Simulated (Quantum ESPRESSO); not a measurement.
## ZrS2 (P-3m1): modes at Γ and the response to a field

Which modes does ZrS2 (P-3m1) have at the zone centre?

Main program and level: Quantum ESPRESSO 7.5; DFT LDA, scalar-relativistic, plane waves, PseudoDojo norm-conserving pseudopotentials.

**Measured values to reproduce.**

For ZrS2, trigonal layered 1T (bulk crystal), “High temperature equilibrium of 3D and 2D chalcogenide perovskites” (2022, arxiv:2212.01429) quotes earlier work: lattice constant a 3.663 Å [Literature value quoted for comparison; measurement temperature not given]; lattice constant c 5.821 Å [Literature value quoted for comparison; measurement temperature not given].

For ZrS2, 1T octahedral layered (bulk crystal), “Stress-Tuned Optical Transitions in Layered 1T-MX2 (M= Hf, Zr, Sn; X= S, Se) Crystals” (2022, arxiv:2210.12074) quotes earlier work: band gap (fundamental indirect gap, quoted from earlier experiment) 1.68 eV [Literature value; other experiments cited in the same table give 1.70 and 1.78 eV.].

“Deviatoric stress-induced metallization, layer reconstruction and collapse of van der Waals bonded zirconium disulfide” (2024, pmc:11193816) reports for ZrS2, 1T trigonal (phase I), by Raman scattering, 532 nm (commercial powder at ambient conditions): Raman mode (Eg in-plane) 248.8 cm⁻¹; Raman mode (A1g out-of-plane) 332.7 cm⁻¹ [Overlaps with a broad neighbouring peak at 312.7 cm-1].

Most raw output is cut from this account.

### Step 1. The structure

It takes space group P-3m1 (No. 164, trigonal). The conventional cell has a = 3.691 Å, b = 3.691 Å, c = 6.041 Å, α = 90.00°, β = 90.00°, γ = 120.00°. Nearest to Zr lie 6 S at 2.57 Å. Nearest to S lie 3 Zr at 2.57 Å. Farther neighbours and most contacts between anions are not listed.

### Step 2. A probe with smearing

Before anything dear is run, a loose run with smearing shows whether this is a metal and how far the cell is from rest.

Contents of probe.in:

```
&CONTROL
  calculation = 'scf'
  prefix      = 'x'
  outdir      = './tmp'
  pseudo_dir  = './pseudo'
  tprnfor     = .true.
  tstress     = .true.
  verbosity   = 'high'
/
&SYSTEM
  ibrav       = 4
  celldm(1)   = 6.97570204
  celldm(3)   = 1.63653507
  nat         = 3
  ntyp        = 2
  ecutwfc     = 58.0
  occupations = 'smearing'
  smearing    = 'gaussian'
  degauss     = 0.01
/
&ELECTRONS
  conv_thr         = 1.0d-07
  mixing_beta      = 0.7
  electron_maxstep = 100
/
ATOMIC_SPECIES
 Zr     91.2240  Zr.upf
 S      32.0600  S.upf
ATOMIC_POSITIONS crystal
 Zr     0.000000000   0.000000000   0.000000000
 S      0.666666670   0.333333330   0.762090030
 S      0.333333330   0.666666670   0.237909970
K_POINTS automatic
 6 6 4 0 0 0
```

Launch:

```
OMP_NUM_THREADS=1 mpirun -n 4 pw.x -nk 4 -in probe.in > probe.out
```

Elapsed: 6.8 s, on 4 MPI ranks of Arm Neoverse V2, shared host; 27 s of CPU time.

Numbers from this step:

- volume per atom: 23.76 Å³
- pressure: -4.608 GPa
- gap on the k-mesh: 0.9483 eV

A gap of 0.95 eV opens on this mesh, so the crystal is taken as an insulator; the start stands at -4.6 GPa.

### Step 3. Relaxation

The harmonic expansion starts where the forces on the atoms vanish, and stress shifts the frequencies, so cell and atoms are relaxed with tight thresholds.

Contents of relax.in:

```
&CONTROL
  calculation   = 'vc-relax'
  prefix        = 'x'
  outdir        = './tmp'
  pseudo_dir    = './pseudo'
  tprnfor       = .true.
  tstress       = .true.
  forc_conv_thr = 2.0d-05
  etot_conv_thr = 1.0d-07
  nstep         = 40
/
&SYSTEM
  ibrav       = 4
  celldm(1)   = 6.97570204
  celldm(3)   = 1.63653507
  nat         = 3
  ntyp        = 2
  ecutwfc     = 58.0
  occupations = 'fixed'
  nbnd        = 14
/
&ELECTRONS
  conv_thr         = 1.0d-11
  mixing_beta      = 0.7
  electron_maxstep = 100
/
&IONS
/
&CELL
  press_conv_thr = 0.2
/
ATOMIC_SPECIES
 Zr     91.2240  Zr.upf
 S      32.0600  S.upf
ATOMIC_POSITIONS crystal
 Zr     0.000000000   0.000000000   0.000000000
 S      0.666666670   0.333333330   0.762090030
 S      0.333333330   0.666666670   0.237909970
K_POINTS automatic
 9 9 4 0 0 0
```

Launch:

```
OMP_NUM_THREADS=1 mpirun -n 4 pw.x -nk 4 -in relax.in > relax.out
```

Wall time 2.6 min (4 MPI ranks); 10 min of CPU time.

The steps of the relaxation:

```csv
step,energy less that of the first step (eV),largest force (eV/Å),pressure (GPa),volume (Å³)
1,0.0000,0.2904,-4.67,71.29
2,-0.0395,0.0367,-2.25,69.61
3,-0.0526,0.2869,-0.09,68.06
4,-0.0562,0.2751,0.10,67.71
5,-0.0605,0.2272,0.10,67.36
6,-0.0652,0.1506,0.03,66.88
7,-0.0693,0.0447,-0.10,66.17
8,-0.0717,0.0178,-0.18,65.60
9,-0.0759,0.0810,-0.23,64.72
10,-0.0813,0.1226,-0.19,63.65
11,-0.0858,0.1169,-0.05,62.67
12,-0.0877,0.0596,-0.11,63.04
13,-0.0881,0.0044,-0.03,63.25
14,-0.0881,0.0004,0.00,63.25
15,-0.0881,0.0001,0.00,63.25
16,-0.0839,0.0000,-0.13,63.25
```

```
conventional cell, symmetrised  before  after   change
                         a (Å)   3.691  3.595   -2.6 %
                         b (Å)   3.691  3.595   -2.6 %
                         c (Å)   6.041  5.650   -6.5 %
              volume (Å³/atom)   23.76  21.08  -11.3 %
```

The atoms that moved most (Å, as changes of fractional coordinates times the final cell):

```
atom     dx     dy      dz  length
  S3  0.000  0.000   0.108   0.108
  S2  0.000  0.000  -0.108   0.108
```

Final coordinates:

```xyz
3
Lattice="3.5951 0.0000 0.0000 -1.7976 3.1135 0.0000 0.0000 0.0000 5.6504" Properties=species:S:1:pos:R:3 pbc="T T T"
Zr    0.0000    0.0000    0.0000
S     1.7976    1.0378    4.1981
S     0.0000    2.0757    1.4523
```

The last row of the table of steps is pw.x's closing run on a basis chosen anew for the final cell, so its energy can jump.

Read from the output:

```
volume per atom   : 21.08 Å³
pressure          : -0.134 GPa
gap on the k-mesh : 0.5018 eV
```

The volume changes by -11.3 % from the cell with which this run began.

### Step 4. Relaxing the cell and atoms

A variable-cell run keeps the plane waves of its start, so its end shows a stress on a fresh basis; a second run from that cell removes it.

Changes to relax.in since step 3:

```diff
@@ -13,4 +13,4 @@
   ibrav       = 4
-  celldm(1)   = 6.97570204
-  celldm(3)   = 1.63653507
+  celldm(1)   = 6.79381722
+  celldm(3)   = 1.57168382
   nat         = 3
@@ -36,4 +36,4 @@
  Zr     0.000000000   0.000000000   0.000000000
- S      0.666666670   0.333333330   0.762090030
- S      0.333333330   0.666666670   0.237909970
+ S      0.666666667   0.333333333   0.742974812
+ S      0.333333333   0.666666667   0.257025188
 K_POINTS automatic
```

Run time: 1.7 min. Hardware: 4 MPI ranks.

The steps of the relaxation:

| step | energy less that of the first step (eV) | largest force (eV/Å) | pressure (GPa) | volume (Å³) |
| --- | --- | --- | --- | --- |
| 1 | 0.0000 | 0.0000 | -0.13 | 63.25 |
| 2 | 0.0000 | 0.0084 | -0.06 | 63.20 |
| 3 | 0.0000 | 0.0140 | 0.00 | 63.16 |
| 4 | -0.0001 | 0.0151 | 0.04 | 63.11 |
| 5 | -0.0001 | 0.0131 | 0.05 | 63.07 |
| 6 | -0.0001 | 0.0074 | 0.05 | 63.03 |
| 7 | -0.0001 | 0.0002 | 0.02 | 63.00 |
| 8 | -0.0001 | 0.0019 | 0.01 | 63.00 |
| 9 | -0.0001 | 0.0023 | -0.01 | 63.01 |
| 10 | -0.0001 | 0.0014 | -0.01 | 63.01 |
| 11 | -0.0001 | 0.0004 | 0.00 | 63.01 |
| 12 | 0.0001 | 0.0004 | -0.01 | 63.01 |

| conventional cell, symmetrised | before | after | change |
| --- | --- | --- | --- |
| a (Å) | 3.595 | 3.593 | -0.1 % |
| b (Å) | 3.595 | 3.593 | -0.1 % |
| c (Å) | 5.650 | 5.635 | -0.3 % |
| volume (Å³/atom) | 21.08 | 21.00 | -0.4 % |

The relaxed structure:

```
CELL_PARAMETERS angstrom
3.59314 0.00000 0.00000
-1.79657 3.11175 0.00000
0.00000 0.00000 5.63528
ATOMIC_POSITIONS crystal
Zr 0.00000 0.00000 0.00000
S 0.66667 0.33333 0.74220
S 0.33333 0.66667 0.25780
```

The last row of the table of steps is pw.x's closing run on a basis chosen anew for the final cell, so its energy can jump.

Read from the output:

* volume per atom: 21.00 Å³
* pressure: -0.01067 GPa
* gap on the k-mesh: 0.4806 eV

The volume changes by -0.4 % from the cell with which this run began.

### Step 5. Self-consistent run for the response

Perturbation theory inherits every error of the wavefunctions, so the threshold is set near the limit of the arithmetic. With a gap, occupations are fixed, which also allows the response to an electric field.

Contents of scf.in:

```
&CONTROL
  calculation = 'scf'
  prefix      = 'x'
  outdir      = './tmp'
  pseudo_dir  = './pseudo'
  tprnfor     = .true.
  tstress     = .true.
/
&SYSTEM
  ibrav       = 4
  celldm(1)   = 6.79004334
  celldm(3)   = 1.56834518
  nat         = 3
  ntyp        = 2
  ecutwfc     = 58.0
  occupations = 'fixed'
  nbnd        = 14
/
&ELECTRONS
  conv_thr         = 1.0d-12
  mixing_beta      = 0.7
  electron_maxstep = 100
/
ATOMIC_SPECIES
 Zr     91.2240  Zr.upf
 S      32.0600  S.upf
ATOMIC_POSITIONS crystal
 Zr     0.000000000   0.000000000   0.000000000
 S      0.666666667   0.333333333   0.742196939
 S      0.333333333   0.666666667   0.257803061
K_POINTS automatic
 9 9 4 0 0 0
```

Launch:

```
OMP_NUM_THREADS=1 mpirun -n 4 pw.x -nk 4 -in scf.in > scf.out
```

Wall time 14 s (4 MPI ranks).

The cell stands at -0.011 GPa, close enough for phonons.

### Step 6. Linear response at Γ

At q = 0 one unit cell holds all displacements; symmetry groups them into irreducible representations that are solved one by one. The response to a field gives ε∞ and the Born charges, which polar modes need.

Contents of ph.in:

```
phonons
&INPUTPH
  prefix = 'x'
  outdir = './tmp'
  fildyn = 'g.dyn'
  tr2_ph = 1.0d-18
  epsil  = .true.
/
0.000000000000 0.000000000000 0.000000000000
```

Launch:

```
OMP_NUM_THREADS=1 mpirun -n 4 ph.x -nk 4 -in ph.in > ph.out
```

Run time: 5.8 min. Hardware: 4 MPI ranks.

Read from the output:

| Property | Result |
| --- | --- |
| miss of the charge sum rule | 0.08595 e |
| largest acoustic frequency at the zone centre before the sum rule | -0.73 cm⁻¹ |
| highest optical zone-centre mode (no LO-TO term) | 326.7 cm⁻¹ |
| lowest optical zone-centre mode | 164.3 cm⁻¹ |
| mean high-frequency dielectric constant | 11.97 |
| largest Born charge in size (third of the trace) | 5.581 e |

Born charge (rows field, columns displacement), before the sum rule (e), principal values of the symmetric part by kind of site:

```csv
atom,atoms with these values,low,middle,high,mean
Zr1,1,2.27,7.24,7.24,5.58
S2,2,-3.66,-3.66,-1.14,-2.82
```

In full for Zr1:

```
7.24 0.00 0.00
0.00 7.24 0.00
0.00 0.00 2.27
```

High-frequency dielectric tensor:

```
14.12  0.00  0.00
 0.00 14.12  0.00
 0.00  0.00  7.69
```

The acoustic modes at Γ come out as far as 0.7 cm⁻¹ from zero, where they should vanish, a small numerical error; the Born charges miss their sum rule by 0.086 e, too much: mesh or cutoff is short for the field response.

### Step 7. Zone-centre analysis

A rigid shift of the crystal must cost nothing, but grids and finite bases break this; the acoustic sum rule is imposed before the matrix is diagonalised again. With Born charges the intensities follow, and the static dielectric tensor.

Contents of dynmat.in:

```
&INPUT
  fildyn = 'g.dyn'
  asr    = 'crystal'
  fileig = 'dynmat.eig'
  lperm  = .true.
/
```

Launch:

```
dynmat.x -in dynmat.in > dynmat.out
```

Wall time 0.47 s (1 thread).

This step gave:

```yaml
mean_static_dielectric_constant: 39.34
```

Unit eigenvectors of the mass-weighted matrix after the sum rule; no LO-TO term. The modes at Γ (shares of kinetic energy by element, %):

```csv
mode,frequency (cm⁻¹),symmetry,Zr %,S %
1,0.0,acoustic,59,41
2,0.0,acoustic,59,41
3,0.0,acoustic,59,41
4,164.3,Eu,41,59
5,164.3,Eu,41,59
6,255.7,Eg,0,100
7,255.7,Eg,0,100
8,322.1,A1g,0,100
9,326.7,A2u,41,59
```

Displacements in mode 5 (164.3 cm⁻¹), the largest set to 1:
```
Zr1  0.70 -0.43  0.00
S2  -1.00  0.61  0.00
S3  -1.00  0.61  0.00
```

Displacements in mode 9 (326.7 cm⁻¹), the largest set to 1:
```
Zr1  0.00  0.00  0.70
S2   0.00  0.00 -1.00
S3   0.00  0.00 -1.00
```

Degenerate modes summed, no LO-TO term. Lines of the infrared spectrum (strongest = 100):

| position (cm⁻¹) | lines merged | label | IR intensity, relative |
| --- | --- | --- | --- |
| 164 | 2 | Eu | 100 |
| 256 | 2 | Eg | 0.0 |
| 322 | 1 | A1g | 0.0 |
| 327 | 1 | A2u | 4.9 |

Static dielectric tensor (ions relaxed, fixed cell):

```
54.66  0.00  0.00
 0.00 54.66  0.00
 0.00  0.00  8.70
```

The rule moves no optical mode by more than 0.1 cm⁻¹.

### Step 8. Modes along a direction of q (1 0 0)

A longitudinal polar mode sets up a macroscopic field that stiffens it; the term hangs on the direction from which q goes to zero.

Contents of dynmat.in:

```
&INPUT
  fildyn = 'g.dyn'
  asr    = 'crystal'
  fileig = 'dynmat.eig'
  q(1)   = 1.0
  q(2)   = 0.0
  q(3)   = 0.0
/
```

Launch:

```
dynmat.x -in dynmat.in > dynmat.out
```

It took 0.47 s on 1 thread.

This step gave:

```
highest mode moved by the LO-TO term : 323.3 cm⁻¹
```

Zone-centre frequencies as printed; negative means imaginary. Modes:

| mode | frequency (cm⁻¹) |
| --- | --- |
| 1 | 0 |
| 2 | 0 |
| 3 | 0 |
| 4 | 164.3 |
| 5 | 255.7 |
| 6 | 255.7 |
| 7 | 322.1 |
| 8 | 323.3 |
| 9 | 326.7 |

The field moves one mode, from 164 to 323 cm⁻¹; the others stay.

### Step 9. Modes along a direction of q (0 0 1)

Contents of dynmat.in:

```
&INPUT
  fildyn = 'g.dyn'
  asr    = 'crystal'
  fileig = 'dynmat.eig'
  q(1)   = 0.0
  q(2)   = 0.0
  q(3)   = 1.0
/
```

Launch:

```
dynmat.x -in dynmat.in > dynmat.out
```

The job ended after 0.47 s (1 thread).

Numbers from this step:

```
highest mode moved by the LO-TO term : 347.4 cm⁻¹
```

Zone-centre frequencies as printed; negative means imaginary. Modes:

| mode | frequency (cm⁻¹) |
| --- | --- |
| 1 | 0 |
| 2 | 0 |
| 3 | 0 |
| 4 | 164.3 |
| 5 | 164.3 |
| 6 | 255.7 |
| 7 | 255.7 |
| 8 | 322.1 |
| 9 | 347.4 |

The field moves one mode, from 327 to 347 cm⁻¹; the others stay.

### Step 10. The LO-TO splitting (1 1 1)

Contents of dynmat.in:

```
&INPUT
  fildyn = 'g.dyn'
  asr    = 'crystal'
  fileig = 'dynmat.eig'
  q(1)   = 1.0
  q(2)   = 1.0
  q(3)   = 1.0
/
```

Launch:

```
dynmat.x -in dynmat.in > dynmat.out
```

It took 0.47 s on 1 thread.

Numbers from this step:

- highest mode moved by the LO-TO term: 340.9 cm⁻¹

Zone-centre frequencies as printed; negative means imaginary. Modes:

```csv
mode,frequency (cm⁻¹)
1,0
2,0
3,0
4,164.3
5,255.7
6,255.7
7,285.4
8,322.1
9,340.9
```

The field moves 2 modes; the highest of them now lies at 341 cm⁻¹, where the highest that moved away lay at 327.

### Step 11. Outcome

```json
{
 "space group after relaxation": "P-3m1",
 "volume per atom": "21.0 Å³",
 "gap on the k-mesh": "0.481 eV",
 "highest optical zone-centre mode (no LO-TO term)": "326.7 cm⁻¹",
 "lowest optical zone-centre mode": "164.3 cm⁻¹",
 "highest mode moved by the LO-TO term (probably not converged in the k mesh)": "347.4 cm⁻¹",
 "mean high-frequency dielectric constant (probably not converged in the k mesh)": "12.0",
 "largest Born charge in size (third of the trace) (probably not converged in the k mesh)": "5.58 e",
 "mean static dielectric constant (probably not converged in the k mesh)": "39.3",
 "imaginary optical modes at the zone centre (no q mesh in this session)": "none"
}
```

In words: At the LDA level the optical modes of ZrS2 (P-3m1) at the zone centre (no LO-TO term) run from 164 to 327 cm⁻¹. Along the directions run, the highest mode that the macroscopic field moves lies at 347 cm⁻¹. Lattice motion raises the mean dielectric constant from 11.97 to 39.34. The Born charges miss their sum rule by 0.086 e, a sign that the k mesh or the cutoff is short for the field response. ε∞, the Born charges and what follows from them are probably not converged in the k mesh. Of the 6 optical modes, 3 are infrared active alone and 3 are Raman active alone; inversion symmetry keeps the two sets apart. Left out of this account: PBE with PseudoDojo NC, since it is gradient-corrected and no frozen-mode check or second program bears its response out. What is said of the levels holds for those shown. These are harmonic frequencies at zero temperature: anharmonic shifts and linewidths and thermal expansion are left out. The relaxation ran at 58 Ry, under the 70 Ry recommended for these files; the stress of so short a basis can leave the cell about one per cent too small. The structure comes from a database and need not be the phase that is stable at ambient conditions.

Comparison with the measured values:

```
                           quantity  measured  LDA PseudoDojo norm-conserving, Quantum ESPRESSO
             lattice constant a (Å)     3.663                                    3.593 (-1.9 %)
             lattice constant c (Å)     5.821                                    5.635 (-3.2 %)
  band gap (gap on the k-mesh) (eV)      1.68                                   0.48 (-1.20 eV)
     Raman mode, Eg in-plane (cm⁻¹)     248.8                                      256 (+2.8 %)
Raman mode, A1g out-of-plane (cm⁻¹)     332.7                                      322 (-3.2 %)
```

Measured values from arxiv:2212.01429 (2022), arxiv:2210.12074 (2022) and pmc:11193816 (2024).

**Verdict.** The lattice constant a is off by -1.9 %: a clear miss. The lattice constant c is off by -3.2 %: a clear miss. The band gap is off by -1.20 eV. Local and semilocal functionals usually give gaps below the measured ones. The computed gap is read on a k-mesh, which can miss the band edges. Zero-point and thermal motion shift the measured gap. The Raman mode is off by +2.8 %: good agreement. The Raman mode is off by -3.2 %: fair agreement. The grades are ours: good and fair within 0.7 and 1.5 % for the lattice constant a, 0.8 and 2 % for the lattice constant c and 3 and 7 % for the Raman mode. For lattice constants and Raman mode the calculation has a static lattice, without zero-point motion or thermal expansion. Limits of convergence are named above.

[Host names and launcher messages were left out of these logs when they were recorded.]

[Logs are printed without paths, hosts, clocks, repeated set-up lines and the standing remarks that a program may print on its own settings, such as how far it seeks lower states.]

[Hosts, paths, dates, database ids (printed as entryN), source tags and the programs' standing remarks are cut or masked in the printed files.]
